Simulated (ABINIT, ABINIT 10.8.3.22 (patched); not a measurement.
# TaAgO3 (Pm-3m): G0W0 on several meshes in ABINIT

Aim: the GW shift of TaAgO3 (Pm-3m) against the k mesh.

Method: PBEsol and many-body steps on it, plane waves, in ABINIT 10.8.3.22 (patched build).

This is a report of a sequence of runs, with most program output left out.

## Step 1: Set-up

The structure is cubic, space group Pm-3m (No. 221). Conventional cell: a = 3.999 Å, b = 3.999 Å, c = 3.999 Å, α = 90.00°, β = 90.00°, γ = 90.00°. Ta has 6 O at 2.00 Å nearest. Ag has 12 O at 2.83 Å nearest. Nearest to O lie 2 Ta at 2.00 Å. Farther neighbours and most contacts between anions are not listed.

Coordinates:

```cif
data_structure
_symmetry_space_group_name_H-M 'P 1'
_symmetry_Int_Tables_number 1
_cell_length_a 3.9994
_cell_length_b 3.9994
_cell_length_c 3.9994
_cell_angle_alpha 90.000
_cell_angle_beta 90.000
_cell_angle_gamma 90.000
_cell_volume 63.97
loop_
_atom_site_label
_atom_site_type_symbol
_atom_site_fract_x
_atom_site_fract_y
_atom_site_fract_z
_atom_site_occupancy
Ta1 Ta 0.00000 0.00000 0.00000 1
Ag2 Ag 0.50000 0.50000 0.50000 1
O3 O 0.00000 0.00000 0.50000 1
O4 O 0.00000 0.50000 0.00000 1
O5 O 0.50000 0.00000 0.00000 1
```

The cell and positions are those that the Materials Project relaxed with its own functionals (PBE, PBE+U or r2SCAN), kept fixed. Spin-orbit coupling is left out unless a step names it.

## Step 2: Empty states on the mesh, 2×2×2 mesh, 140 bands

This step: ABINIT 10.8.3.22 (patched build); DFT, PBEsol, plane waves, norm-conserving pseudopotentials.

The sums over transitions need many empty states on a uniform mesh; this step solves for them.

The input, run.abi:

```
acell 3*1.0 Angstrom
rprim 
  3.999370000000 0.000000000000 0.000000000000
  0.000000000000 3.999370000000 0.000000000000
  0.000000000000 0.000000000000 3.999370000000
ntypat 3
znucl 73 47 8
natom 5
typat 1 2 3 3 3
xred 
  0.000000000000 0.000000000000 0.000000000000
  0.500000000000 0.500000000000 0.500000000000
  0.000000000000 0.000000000000 0.500000000000
  0.000000000000 0.500000000000 0.000000000000
  0.500000000000 0.000000000000 0.000000000000
pp_dirpath "pseudos"
pseudos "Ta.upf, Ag.upf, O.upf"
ecut 37
ngkpt 2 2 2
nshiftk 1
shiftk 0 0 0
kptopt 1
chksymbreak 0
iscf -2
irdden 1
istwfk *1
nband 140
nbdbuf 12
tolwfr 1e-09
nstep 60
prtvol 0
indata_prefix "in"
outdata_prefix "out"
tmpdata_prefix "tmp"
```

On the command line:

```bash
> abinit run.abi > log
```

The job ended after 96 s (1 MPI rank of Arm Neoverse V1, shared host; peak memory 0.11 GiB).

This step gave:

```yaml
gap: 1.588 eV
k_of_the_valence_top: 0.5, 0.5, 0
k_of_the_conduction_bottom: 0, 0, 0
least_direct_gap: 2.171 eV
k_points_computed: 4
lowest_point_of_the_top_converged_band_above_the_valence_top: 71.1657 eV
```

On this mesh the gap is 1.588 eV.

The density comes from a self-consistent run that is not shown.

## Step 3: Screening, 2×2×2 mesh, 67 bands, screening to 114.3 eV

The RPA dielectric matrix is built and inverted for each q.

This step: RPA screening on PBEsol, plane waves, norm-conserving pseudopotentials.

run.abi, as its differences from that of step 2:

```diff
@@ -23,10 +23,11 @@
 chksymbreak 0
-iscf -2
-irdden 1
 istwfk *1
-nband 140
-nbdbuf 12
-tolwfr 1e-09
-nstep 60
-prtvol 0
+occopt 1
+irdwfk 1
+optdriver 3
+nband 67
+ecuteps 4.2
+inclvkb 2
+awtr 1
+symchi 1
 indata_prefix "in"
```

On the command line:

```bash
> abinit run.abi > log
```

Run time: 23 s. Hardware: 1 MPI rank; peak memory 0.26 GiB.

Numbers from this step:

* ε∞ with local fields, on this mesh, along the program's q direction: 11.64
* the same without local fields: 12.19
* plasma frequency: 32.83 eV
* plane waves in the screening matrix: 179

Local fields lower ε∞ by 5 %. On a Γ-centred mesh this coarse the value itself is usually too large, while a short band sum pulls it down.

## Step 4: 2×2×2

The self-energy is evaluated for the states that the input lists, and the levels follow from it, in one-shot runs by the linearised quasiparticle equation.

This step: G0W0 on PBEsol, plane waves, norm-conserving pseudopotentials.

run.abi, as its differences from that of step 3:

```diff
@@ -26,8 +26,19 @@
 irdwfk 1
-optdriver 3
+optdriver 4
 nband 67
+gwcalctyp 0
+ecutsigx 37
+symsigma 1
+nkptgw 3
+kptgw 
+  0.5000000000 0.5000000000 0.0000000000
+  0.0000000000 0.0000000000 0.0000000000
+  0.5000000000 0.0000000000 0.0000000000
+bdgw 
+  23 27
+  23 29
+  24 28
 ecuteps 4.2
-inclvkb 2
-awtr 1
-symchi 1
+irdscr 1
+ppmodel 1
 indata_prefix "in"
```

On the command line:

```bash
> abinit run.abi > log
```

It took 16 s on 1 MPI rank; peak memory 0.28 GiB.

This step gave:

* G0W0 gap on the points computed: 2.267 eV
* starting gap on the mesh: 1.588 eV
* k of the valence top: 0.5, 0.5, 0
* k of the conduction bottom: 0, 0, 0
* Z at the valence top: 0.775
* Z at the conduction bottom: 0.835
* least direct G0W0 gap on the computed points: 3.415 eV

The gap on the mesh goes from 1.59 eV to 2.27 eV, a correction of +0.68 eV.

## Step 5: Empty states on the mesh, 4×4×4 mesh, 73 bands

This step: DFT, PBEsol, plane waves, norm-conserving pseudopotentials.

run.abi, as its differences from that of step 4:

```diff
@@ -18,3 +18,3 @@
 ecut 37
-ngkpt 2 2 2
+ngkpt 4 4 4
 nshiftk 1
@@ -23,22 +23,10 @@
 chksymbreak 0
+iscf -2
+irdden 1
 istwfk *1
-occopt 1
-irdwfk 1
-optdriver 4
-nband 67
-gwcalctyp 0
-ecutsigx 37
-symsigma 1
-nkptgw 3
-kptgw 
-  0.5000000000 0.5000000000 0.0000000000
-  0.0000000000 0.0000000000 0.0000000000
-  0.5000000000 0.0000000000 0.0000000000
-bdgw 
-  23 27
-  23 29
-  24 28
-ecuteps 4.2
-irdscr 1
-ppmodel 1
+nband 73
+nbdbuf 6
+tolwfr 1e-09
+nstep 60
+prtvol 0
 indata_prefix "in"
```

On the command line:

```bash
> abinit run.abi > log
```

Run time: 86 s. Hardware: 1 MPI rank; peak memory 0.12 GiB.

Numbers from this step:

```
gap                                                           : 1.588 eV
k of the valence top                                          : 0.5, 0.5, 0
k of the conduction bottom                                    : 0, 0, 0
least direct gap                                              : 2.171 eV
k points computed                                             : 10
lowest point of the top converged band, above the valence top : 37.15 eV
```

On this mesh the gap is 1.588 eV.

## Step 6: Screening, 4×4×4 mesh, 67 bands, screening to 114.3 eV

This step: RPA screening on PBEsol, plane waves, norm-conserving pseudopotentials.

run.abi, as its differences from that of step 5:

```diff
@@ -23,10 +23,11 @@
 chksymbreak 0
-iscf -2
-irdden 1
 istwfk *1
-nband 73
-nbdbuf 6
-tolwfr 1e-09
-nstep 60
-prtvol 0
+occopt 1
+irdwfk 1
+optdriver 3
+nband 67
+ecuteps 4.2
+inclvkb 2
+awtr 1
+symchi 1
 indata_prefix "in"
```

On the command line:

```bash
> abinit run.abi > log
```

Elapsed: 2.1 min, on 1 MPI rank; peak memory 0.48 GiB.

Numbers from this step:

```yaml
eps_infinity_with_local_fields_on_this_mesh_along_the_program_s_q_direction: 6.928
the_same_without_local_fields: 7.221
plasma_frequency: 32.83 eV
plane_waves_in_the_screening_matrix: 179
```

## Step 7: 4×4×4

This step: G0W0 on PBEsol, plane waves, norm-conserving pseudopotentials.

run.abi, as its differences from that of step 6:

```diff
@@ -26,8 +26,19 @@
 irdwfk 1
-optdriver 3
+optdriver 4
 nband 67
+gwcalctyp 0
+ecutsigx 37
+symsigma 1
+nkptgw 3
+kptgw 
+  0.5000000000 0.5000000000 0.0000000000
+  0.0000000000 0.0000000000 0.0000000000
+  0.5000000000 0.0000000000 0.0000000000
+bdgw 
+  23 27
+  23 29
+  24 28
 ecuteps 4.2
-inclvkb 2
-awtr 1
-symchi 1
+irdscr 1
+ppmodel 1
 indata_prefix "in"
```

On the command line:

```bash
> abinit run.abi > log
```

Wall time 39 s (1 MPI rank); peak memory 0.55 GiB.

Numbers from this step:

```
G0W0 gap on the points computed              : 2.515 eV
starting gap on the mesh                     : 1.588 eV
k of the valence top                         : 0.5, 0.5, 0
k of the conduction bottom                   : 0, 0, 0
Z at the valence top                         : 0.776
Z at the conduction bottom                   : 0.838
least direct G0W0 gap on the computed points : 3.577 eV
```

Against G0W0 in ABINIT (2×2×2 mesh, 67 bands, screening to 114.3 eV, Godby-Needs plasmon pole), the gap moves by +0.248 eV.

## Step 8: The runs together

Times are wall times on 1 MPI rank of Arm Neoverse V1, shared host, good to a factor of about two. A run's time includes the screening step that it read.

```csv
run,mesh,bands,screening cutoff (eV),DFT gap (eV),gap on the mesh (eV),direct (eV),ε∞ used,time
2×2×2,2×2×2,67,114.3,1.588,2.267,3.415,11.64,39 s
4×4×4,4×4×4,67,114.3,1.588,2.515,3.577,6.93,2.7 min
```

## Step 9: Summary of results

```
2×2×2        : 2.267 eV
4×4×4        : 2.515 eV
known limits : not at the basis limit; d shell near the gap, gap tends to lie low; no spin-orbit coupling; coarse k mesh
```

**Reading.** 4×4×4: +0.248 eV against 2×2×2. Bands and cutoff are finite, so the gap is not at the basis limit. The miss can reach some tenths of an eV and take either sign; the mesh is an error of its own. In the G0W0 runs levels were corrected at 3 k points alone, so a gap called «on the mesh» is the least over those, and an edge elsewhere would be missed. The 2×2×2 mesh is coarse for this cell, which bears on the long-range parts of exchange and screening. This is the ideal cubic cell; many perovskites, halides above all, are cubic only on average, and local tilts or off-centring can widen the gap. A d shell, filled or nearly so, lies near the gap. One-shot GW converges very slowly in bands there, not always from below, and on a semilocal start the gap tends to come out low; starts rich in exact exchange can overshoot instead. The many-body steps are scalar-relativistic: spin-orbit coupling is not in them.

[Paths, hosts, dates, memory and timing lines, banners, echoed tables and standing remarks are left out of the program output.]

[Logs are printed without paths, hosts, clocks, repeated set-up lines and the standing remarks that a program may print on its own settings, such as how far it seeks lower states.]

[Runs of the session that timed out or met a known fault of the program may be left out.]

[Hosts, paths, dates, database ids (printed as entryN), source tags and the programs' standing remarks are cut or masked in the printed files.]

[G0W0 gaps are taken among the corrected bands and points alone; a level outside them can change the order at an edge.]

[Where the unnamed code stands beside ABINIT at settings called matched, ABINIT's density can come from a denser mesh and the files from another edition; pairs whose starting gaps differed by over 0.03 eV were left out, so agreement reads better than it is.]
